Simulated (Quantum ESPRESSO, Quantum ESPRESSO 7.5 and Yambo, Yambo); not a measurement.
# Excitons of CsI (Pm-3m): kernels and approximations

Wanted: excitons and ε₂ of CsI (Pm-3m), with cost.

Calculated with Quantum ESPRESSO 7.5 and Yambo 5.3.0; PBE and many-body steps on it, plane waves.

**1. The starting structure**

It takes space group Pm-3m (No. 221, cubic). The conventional cell has a = 4.567 Å, b = 4.567 Å, c = 4.567 Å, α = 90.00°, β = 90.00°, γ = 90.00°. Nearest to Cs lie 8 I at 3.95 Å. I has 8 Cs at 3.95 Å nearest. Farther neighbours and most contacts between anions are not listed.

Coordinates:

```cif
data_structure
_symmetry_space_group_name_H-M 'P 1'
_symmetry_Int_Tables_number 1
_cell_length_a 4.5667
_cell_length_b 4.5667
_cell_length_c 4.5667
_cell_angle_alpha 90.000
_cell_angle_beta 90.000
_cell_angle_gamma 90.000
_cell_volume 95.24
loop_
_atom_site_label
_atom_site_type_symbol
_atom_site_fract_x
_atom_site_fract_y
_atom_site_fract_z
_atom_site_occupancy
Cs1 Cs 0.00000 0.00000 0.00000 1
I2 I 0.50000 0.50000 0.50000 1
```

The cell and positions come from the Crystallography Open Database and are kept as given unless a step says otherwise.

**2. Empty states on the mesh, 4×4×4 mesh, 114 bands**

This step: Quantum ESPRESSO 7.5; DFT, PBE with spin-orbit coupling, plane waves, norm-conserving pseudopotentials.

The sums over transitions need many empty states on a uniform mesh; this step solves for them.

pw.in reads:

```
&control
  calculation = 'nscf'
  prefix = 'x'
  outdir = 'o'
  pseudo_dir = 'pseudo'
/
&system
  ibrav = 0
  nat = 2
  ntyp = 2
  ecutwfc = 76.0
  nbnd = 114
  force_symmorphic = .true.
  noncolin = .true.
  lspinorb = .true.
/
&electrons
  conv_thr = 1e-9
  electron_maxstep = 80
  diago_full_acc = .true.
  diago_thr_init = 5e-6
/
ATOMIC_SPECIES
  Cs 132.91 Cs.upf
  I 126.9 I.upf
CELL_PARAMETERS angstrom
  4.5667000000 0.0000000000 0.0000000000
  0.0000000000 4.5667000000 0.0000000000
  0.0000000000 0.0000000000 4.5667000000
ATOMIC_POSITIONS crystal
  Cs 0.0000000000 0.0000000000 0.0000000000
  I 0.5000000000 0.5000000000 0.5000000000
K_POINTS automatic
  4 4 4 0 0 0
```

Run with:

```sh
$ OMP_NUM_THREADS=1 mpirun -n 8 pw.x -nk 4 -in pw.in > pw.out
```

Log:

```text
Program PWSCF v.7.5 starts

     This program is part of the open-source Quantum ESPRESSO suite
     for quantum simulation of materials; please cite
         "P. Giannozzi et al., J. Phys.:Condens. Matter 21 395502 (2009);
         "P. Giannozzi et al., J. Phys.:Condens. Matter 29 465901 (2017);
         "P. Giannozzi et al., J. Chem. Phys. 152 154105 (2020);
     in publications or presentations arising from this work. More details at

     Atomic positions and unit cell read from directory:
     o/x.save/

     Message from routine setup:
[...]
k = 0.0000 0.0000-0.5000 (  7224 PWs)   bands (ev):

[...]
22.6633  22.6633  24.8106  24.8106  25.3028  25.3028  25.4526  25.4526
     [... 3 further rows ...]
    31.9129  31.9129  31.9249  31.9249  32.3037  32.3037  32.3206  32.3206
    34.2639  34.2640

          k = 0.0000 0.2500 0.2500 (  7179 PWs)   bands (ev):

     [... further k-points ...]

     highest occupied, lowest unoccupied level (ev):     4.3906    8.0301

     XML data file, pseudopotentials, collected wavefunctions

=------------------------------------------------------------------------------=
   JOB DONE.
=------------------------------------------------------------------------------=
```

The job ended after 35 s (8 MPI ranks of Arm Neoverse V1, shared host; peak memory 1 GiB).

Numbers from this step:

| Item | Value |
| --- | --- |
| gap | 3.640 eV |
| k of the valence top | 0, 0, 0 |
| k of the conduction bottom | 0, 0, 0 |
| least direct gap | 3.640 eV |
| k points computed | 10 |
| lowest point of the top converged band, above the valence top | 28.35 eV |

On this mesh the gap is 3.640 eV.

The density comes from a self-consistent run that is not shown, made with spin-orbit coupling and fully relativistic files.

**3. Conversion and set-up**

This step: Yambo 5.3.0; conversion and set-up on PBE with spin-orbit coupling, plane waves, norm-conserving pseudopotentials.

The states are converted to the many-body program's format and the q mesh is built.

Run with:

```sh
$ (cd o/x.save; p2y > p2y.log; mv SAVE ../..); yambo > setup.log
```

Log:

```text
 Yambo, version 5.3.0

 [02] CORE Variables Setup
 =========================

  [02.01] Unit cells
  ==================

  Cell kind             :  CUB
  Atoms in the cell     :  Cs  I
  number of Cs atoms    :  1
  number of I  atoms    :  1

  List of atomic masses
  Mass of Cs    :  132.9100
  Mass of I     :  126.9000

  List of atomic coordinates    : [cc]
  Cs1       :  0.000000  0.000000  0.000000  order 1
  I1       :  4.314906  4.314906  4.314906  order 2

  Alat factors          :  8.629812  8.629812  8.629812 [a.u.]
  Direct lattice volume :  642.6937 [a.u.]
[...]
IBZ Q-points                                      :  10
 BZ  Q-points                                      :   64

 K/Q-points units:
 rlu = crystal or reduced units; cc = cartesian coordinates; iku = interal k-units

 Q [ 1]         [rlu]:  0.000000  0.000000  0.000000
 Q [ 2]         [rlu]:  0.000000  0.000000  0.250000
 Q [ 3]         [rlu]:  0.000000  0.000000 -0.500000
[...]
Q [ 8]         [rlu]:  0.250000  0.250000 -0.500000
 Q [ 9]         [rlu]:  0.250000 -0.500000 -0.500000
 Q [10]         [rlu]: -0.500000 -0.500000 -0.500000

  [03.01] X indexes
  =================

   [03.01.01] Sigma indexes
   ========================

 [06] Game Over & Game summary
```

**4. Screening and self-energy, 4×4×4 mesh, 114 bands, screening to 68 eV**

G0W0 replaces the xc potential by the self-energy, built once from these orbitals. Only a window of levels is corrected, while the sums run over the empty bands that the input names.

This step: G0W0 on PBE with spin-orbit coupling, plane waves, norm-conserving pseudopotentials.

gw1.in reads:

```
HF_and_locXC
gw0
dyson
ppa
em1d
rim_cut
RandQpts= 1000000
RandGvec= 1 RL
EXXRLvcs= 76 Ry
VXCRLvcs= 304 Ry
Chimod= "HARTREE"
% BndsRnXp
 1 | 114 |
%
NGsBlkXp= 5 Ry
% LongDrXp
 1 | 1 | 1 |
%
% GbndRnge
 1 | 114 |
%
DysSolver= "n"
ExtendOut
PPAPntXp= 27.21138 eV
% QPkrange
 1 | 10 | 21 | 32 |
%
```

Run with:

```sh
$ OMP_NUM_THREADS=1 mpirun -n 8 yambo -F gw1.in -J gw1 -C gw1 > gw1.log
```

Log:

```text
 Yambo, version 5.3.0

 [02] CORE Variables Setup
 =========================

  [... cell, symmetries and grids as in the set-up ...]

  [02.05] Energies & Occupations
  ==============================

  [X] === General ===
  [X] Electronic Temperature                        :  0.000000  0.000000 [eV K]
  [X] Bosonic    Temperature                        :  0.000000  0.000000 [eV K]
  [X] Finite Temperature mode                       : no
  [X] El. density                                   :  0.27300E+24 [cm-3]
[...]
Sx RL components                                 :   7153

   QP @ state[ 1 ] K range                          :   1  10
   QP @ state[ 1 ] b range                          :   21   32
   GF energies kind                                 : Perdew, Burke & Ernzerhof(X)+Perdew, Burke & Ernzerhof(C)
   GF WF`s kind                                     : Perdew, Burke & Ernzerhof(X)+Perdew, Burke & Ernzerhof(C)
   Xs energies kind                                 : Perdew, Burke & Ernzerhof(X)+Perdew, Burke & Ernzerhof(C)
   Xs WF`s kind                                     : Perdew, Burke & Ernzerhof(X)+Perdew, Burke & Ernzerhof(C)

 [11] Game Over & Game summary
```

Numbers from this step:

* G0W0 gap on the mesh: 5.751 eV
* starting gap on the mesh: 3.640 eV
* k of the valence top: 0, 0, 0
* k of the conduction bottom: 0, 0, 0
* least direct G0W0 gap on the computed points: 5.751 eV

The gap on the mesh goes from 3.64 eV to 5.75 eV, a correction of +2.11 eV.

The gap opens by 2.112 eV; the next steps shift the empty bands rigidly by 2.112 eV.

**5. Excitons**

Optical absorption needs the electron-hole interaction, solved here in a basis of vertical transitions on the mesh.

This step: Bethe-Salpeter equation on PBE with a scissors shift with spin-orbit coupling, plane waves, norm-conserving pseudopotentials.

bse3.in reads:

```
optics
bss
bse
em1s
dipoles
rim_cut
RandQpts= 1000000
RandGvec= 1 RL
Chimod= "HARTREE"
BSKmod= "SEX"
BSEmod= "resonant"
BSSmod= "d"
BSENGexx= 30 Ry
BSENGBlk= 5 Ry
% BSEQptR
 1 | 1 |
%
% BSEBands
 21 | 38 |
%
% BEnRange
 0 | 11 | eV
%
% BDmRange
 0.1 | 0.1 | eV
%
BEnSteps= 111
% BLongDir
 1 | 0 | 0 |
%
% BndsRnXs
 1 | 66 |
%
NGsBlkXs= 5 Ry
% LongDrXs
 1 | 1 | 1 |
%
% KfnQP_E
 2.112 | 1.0 | 1.0 |
%
WRbsWF
```

Run with:

```sh
$ OMP_NUM_THREADS=1 mpirun -n 8 yambo -F bse3.in -J bse3 -C bse3 > bse3.log
```

Log:

```text
 Yambo, version 5.3.0

 [02] CORE Variables Setup
 =========================

  [... cell, symmetries and grids as in the set-up ...]

  [02.05] Energies & Occupations
  ==============================

  [X] === General ===
  [X] Electronic Temperature                        :  0.000000  0.000000 [eV K]
  [X] Bosonic    Temperature                        :  0.000000  0.000000 [eV K]
  [X] Finite Temperature mode                       : no
  [X] El. density                                   :  0.27300E+24 [cm-3]
  [X] Fermi Level                                   :  4.390599 [eV]

  [X] === Gaps and Widths ===
  [X] Conduction Band Min                           :  3.639511 [eV]
  [X] Valence Band Max                              :  0.000000 [eV]
  [X] Filled Bands                                  :  26
  [X] Empty Bands                                   :   27  114
  [X] Direct Gap                                    :  3.639511 [eV]
  [X] Direct Gap localized at k                     :  1
  [X] Indirect Gap                                  :  3.639511 [eV]
  [X] Indirect Gap between kpts                     :  1  1
  [X] Last valence band width                       :  1.314723 [eV]
  [X] 1st conduction band width                     :  2.991021 [eV]

 [03] Transferred momenta grid and indexing
 ==========================================

 [BZ sampling] Q-grid is User defined and/or read from the database

 IBZ Q-points                                      :  10
 BZ  Q-points                                      :   64

 K/Q-points units:
 rlu = crystal or reduced units; cc = cartesian coordinates; iku = interal k-units

 Q [ 1]         [rlu]:  0.000000  0.000000  0.000000
 Q [ 2]         [rlu]:  0.000000  0.000000  0.250000
 Q [ 3]         [rlu]:  0.000000  0.000000 -0.500000
 Q [ 4]         [rlu]:  0.000000  0.250000  0.250000
 Q [ 5]         [rlu]:  0.000000  0.250000 -0.500000
 Q [ 6]         [rlu]:  0.000000 -0.500000 -0.500000
 Q [ 7]         [rlu]:  0.250000  0.250000  0.250000
 Q [ 8]         [rlu]:  0.250000  0.250000 -0.500000
 Q [ 9]         [rlu]:  0.250000 -0.500000 -0.500000
 Q [10]         [rlu]: -0.500000 -0.500000 -0.500000

  [03.01] X + BSE indexes
  =======================

   [03.01.01] Sigma indexes
   ========================

 [04] Coloumb potential Random Integration (RIM)
 ===============================================

  [04.01] RIM initialization
  ==========================

  * Diagonal components only detected *

  8 x (sBL volume)        :  0.048244 [a.u.]
  sBZ random points       :  1000000
  Points outside the sBZ  :   7992674
  RL volume               :  0.385954 [a.u.]
  Integrated volume       :  0.386308 [a.u.]

  [04.02] RIM integrals
  =====================

  Gamma point sphere radius             :  0.066034 [a.u.]
  Points outside the sphere             :   799758
  [Int_sBZ(q=0) 1/q^2]*(Vol_sBZ)^(-1/3) =:  7.677921
                                 should be <:  7.795600

  Summary of Coulomb integrals for non-metallic bands |Q|[au] RIM/Bare

  Q [1] 0.100000E-4 0.984904 * Q [2] 0.182020 1.050352
  Q [4] 0.257415 1.048056 * Q [7] 0.315267 1.034451
  Q [3] 0.364040 1.019613 * Q [5] 0.407009 1.017752
  Q [8] 0.445856 1.015471 * Q [6] 0.514830 1.012155
  Q [9] 0.546059 1.010963 * Q [10] 0.630535 1.008585

 [WARNING] [Xs] User bands 1-66 break level degeneracy

 [05] External/Internal QP corrections
 =====================================

 [QP_apply] Action to be applied: USER defined scissor

  [05.01]  QP corrections report
  ==============================

  [K+QP] === General ===
  [K+QP] Electronic Temperature                     :  0.000000  0.000000 [eV K]
  [K+QP] Bosonic    Temperature                     :  0.000000  0.000000 [eV K]
  [K+QP] Finite Temperature mode                    : no
  [K+QP] El. density                                :  0.27300E+24 [cm-3]
  [K+QP] Fermi Level                                :  0.000000 [eV]

  [K+QP] === Gaps and Widths ===
[...]
[K+QP] Indirect Gap between kpts                  :  1  1
  [K+QP] Last valence band width                    :  1.314723 [eV]
  [K+QP] 1st conduction band width                  :  2.991021 [eV]

  [coarse-grid] Minimum Bare Gap        [ev]:  3.639511
  [coarse-grid] Minimum Gap Correction  [ev]:  2.112000

  Eqp @ K [ 1]
  -44.13616 -44.13616 -44.13616 -44.13616 -42.42432 -42.42432 -42.42345 -42.42345
  -42.42345 -42.42345 -20.59291 -20.59291 -10.88415 -10.88415  -8.45420  -8.45420
   -6.8164      -6.8164      -6.8164      -6.8164      -1.0586      -1.0586     -0.36134E-10 -0.26738E-10
  -0.12958E-10   0.0000       5.7515       5.7515       6.0582       6.0582       6.0582       6.0582
    9.62685   9.62685   9.62685   9.62685   9.70734   9.70734  12.12023  12.12023
   12.12023  12.12023  13.35320  13.35320  13.35689  13.35689  13.35689  13.35689
[...]
Eqp @ K [ 2]
[...]
Eqp @ K [ 3]
[...]
Eqp @ K [ 4]
[...]
Eqp @ K [ 5]
[...]
Eqp @ K [ 6]
[...]
Eqp @ K [ 7]
[...]
Eqp @ K [ 8]
[...]
Eqp @ K [ 9]
[...]
9.46176   9.46176   9.86554   9.86554   9.86554   9.86554  11.70288  11.70288
   11.70288  11.70288  12.67983  12.67983  14.26929  14.26929  15.28127  15.28127
   15.28127  15.28127  15.32395  15.32395  15.73567  15.73567  15.73567  15.73567

 [06] Dipoles
 ============

  [06.01] Setup: observables and procedures
  =========================================

  [WARNING] [x,Vnl] slows the Dipoles computation. To neglect it rename the ns.kb_pp file

  [WARNING] [r,Vnl^pseudo] included in position and velocity dipoles.

  [WARNING] In case H contains other non local terms, these are neglected

 [07] Static Dielectric Matrix
 =============================

 [SLK-Inversion]  Pools        :  2
 [SLK-Inversion]  BLACS grid   :  2  2

 [WR./bse3//ndb.em1s]------------------------------------------------------------
  Brillouin Zone Q/K grids (IBZ/BZ)                :   10   64   10   64
  RL vectors                                       :   8829 [WF]
  Coulomb cutoff potential                         : none
  Electronic Temperature                           :  0.000000 [K]
  Bosonic    Temperature                           :  0.000000 [K]
  Static diel. fun.  energies                      : Perdew, Burke & Ernzerhof(X)+Perdew, Burke & Ernzerhof(C)
  wavefunctions                                    : Perdew, Burke & Ernzerhof(X)+Perdew, Burke & Ernzerhof(C)
  Global Gauge                                     : length
  X matrix size                                    :  147
  X band range                                     :    1   66
  X e/h energy range                               : -1.000000 -1.000000 [eV]
  X Time ordering                                  : T
  X Hxc Kernel                                     : HARTREE
  X Drude frequency                                :  0.000000  0.000000
  X poles                                          :  100.0000 [o/o]
  RL vectors in the sum                            :   8829
  [r,Vnl] included                                 : yes
  Field direction                                  :  0.577350E-5  0.577350E-5  0.577350E-5
  BZ energy Double Grid                            : no
  BZ energy DbGd points                            : 0
  BZ Q point size factor                           : -1.000000
  X Optical Averaged directions                    : none

 [08] Bethe Salpeter Equation driver
 ===================================

  [08.01] Bethe Salpeter Equation @q1
  ===================================

   [08.01.01] Transition pre-analysis @q1
   ======================================

   [08.01.02] Transition Groups build-up @q1
   =========================================

   [BSK] Transition groups (total):   40
   [BSK] Size (resonant):   4608
   [BSK]         (total):   4608
   [BSK] N. of matrices :  1

   [08.01.03] Loading Dipoles @q1
   ==============================

   [08.01.04] Independent Particles properties @q1
   ===============================================

   ==========================================================

   [BSE] Exchange components :  1839
   [BSE] Correlation components :   147   461

    [08.01.05.01] Screened interaction header I/O
    =============================================

    [08.01.05.02] Main kernel loop
    ==============================

    [08.01.05.03] Wave-Function Phases
    ==================================

    [BSE] WF phases found       :  14.65278 [o/o]

   [08.01.06] BSE solver(s) @q1
   ============================

   [SLK-Digonalization]  Pools        :  2
   [SLK-Digonalization]  BLACS grid   :  2  2

   [08.01.07] Diago Solver @q1
   ===========================

 [11] Game Over & Game summary
```

Numbers from this step:

| Quantity | Value |
| --- | --- |
| transitions in the window | 4608 |
| direct gap of the transition levels | 5.752 eV |
| lowest state | 5.031 eV |
| first strong exciton (over a fiftieth of the strongest listed) | 5.060 eV |
| binding of the lowest state below the direct gap | 0.7208 eV |
| Coulomb term of one mesh cell | 0.7174 eV |

The binding is 1.0 times the screened Coulomb term of one mesh cell (0.72 eV), so it is not shown settled.

The lowest state lies at 5.031 eV, 0.721 eV under the direct gap.

Lines within 3 meV are set at the lowest of them, and the highest group, which the list may cut short, is left out. Exciton lines, with heights relative to the strongest:

| position (eV) | lines merged | strength, relative |
| --- | --- | --- |
| 5.031 | 5 | 0.0 |
| 5.060 | 3 | 100 |
| 5.276 | 1 | 0.0 |
| 5.289 | 3 | 13 |
| 5.316 | 2 | 0.0 |
| 5.322 | 3 | 0.0 |
| 5.346 | 3 | 49 |
| 5.354 | 1 | 0.0 |

The ε₂ has structure finer than the step of the table below, so its rows give means over 0.25 eV, whole bins alone (the curve runs from 0 to 11 eV). Peaks (eV: height): BSE 5.100: 3.77, 6.000: 8.21, 6.900: 5.29, 7.700: 4.43, 8.200: 5.33; no electron-hole interaction 7.000: 4.42, 7.300: 5.97, 7.600: 7.10, 8.300: 6.33, 8.800: 6.67, 9.400: 5.14, 10.400: 2.80.

Field along x; broadening 0.1 eV; transition window only. Limits: finite bands, cutoff and mesh; exciton not shown settled in the k mesh. Table of ε₂ by photon energy; means over each step:

| photon energy (eV) | BSE | no electron-hole interaction |
| --- | --- | --- |
| 0.25 | 0.0136 | 0.00918 |
| 0.50 | 0.0148 | 0.00980 |
| 0.75 | 0.0161 | 0.0105 |
| 1.00 | 0.0176 | 0.0113 |
| 1.25 | 0.0194 | 0.0121 |
| 1.50 | 0.0214 | 0.0131 |
| 1.75 | 0.0238 | 0.0142 |
| 2.00 | 0.0267 | 0.0154 |
| 2.25 | 0.0302 | 0.0169 |
| 2.50 | 0.0344 | 0.0185 |
| 2.75 | 0.0397 | 0.0204 |
| 3.00 | 0.0465 | 0.0227 |
| 3.25 | 0.0554 | 0.0253 |
| 3.50 | 0.0676 | 0.0286 |
| 3.75 | 0.0851 | 0.0325 |
| 4.00 | 0.112 | 0.0375 |
| 4.25 | 0.160 | 0.0440 |
| 4.50 | 0.264 | 0.0528 |
| 4.75 | 0.652 | 0.0654 |
| 5.00 | 2.66 | 0.0863 |
| 5.25 | 2.80 | 0.130 |
| 5.50 | 2.02 | 0.323 |
| 5.75 | 4.03 | 0.905 |
| 6.00 | 7.62 | 0.724 |
| 6.25 | 5.26 | 0.641 |
| 6.50 | 2.92 | 1.06 |
| 6.75 | 3.55 | 2.02 |
| 7.00 | 4.82 | 3.94 |
| 7.25 | 3.99 | 4.56 |
| 7.50 | 3.14 | 5.40 |
| 7.75 | 3.64 | 4.88 |
| 8.00 | 3.57 | 3.66 |
| 8.25 | 4.73 | 5.07 |
| 8.50 | 3.38 | 4.63 |
| 8.75 | 3.14 | 5.73 |
| 9.00 | 1.96 | 5.50 |
| 9.25 | 1.37 | 4.22 |
| 9.50 | 1.46 | 4.80 |
| 9.75 | 1.40 | 2.82 |
| 10.00 | 1.04 | 2.08 |
| 10.25 | 1.02 | 2.58 |
| 10.50 | 0.464 | 2.00 |
| 10.75 | 0.415 | 1.54 |

[end of part 1 of 3]

[Paths, hosts, dates, memory and timing lines, banners, echoed tables and standing remarks are left out of the program output.]

[Logs are printed without paths, hosts, clocks, repeated set-up lines and the standing remarks that a program may print on its own settings, such as how far it seeks lower states.]

[Runs of the session that timed out or met a known fault of the program may be left out.]

[Hosts, paths, dates, database ids (printed as entryN), source tags and the programs' standing remarks are cut or masked in the printed files.]
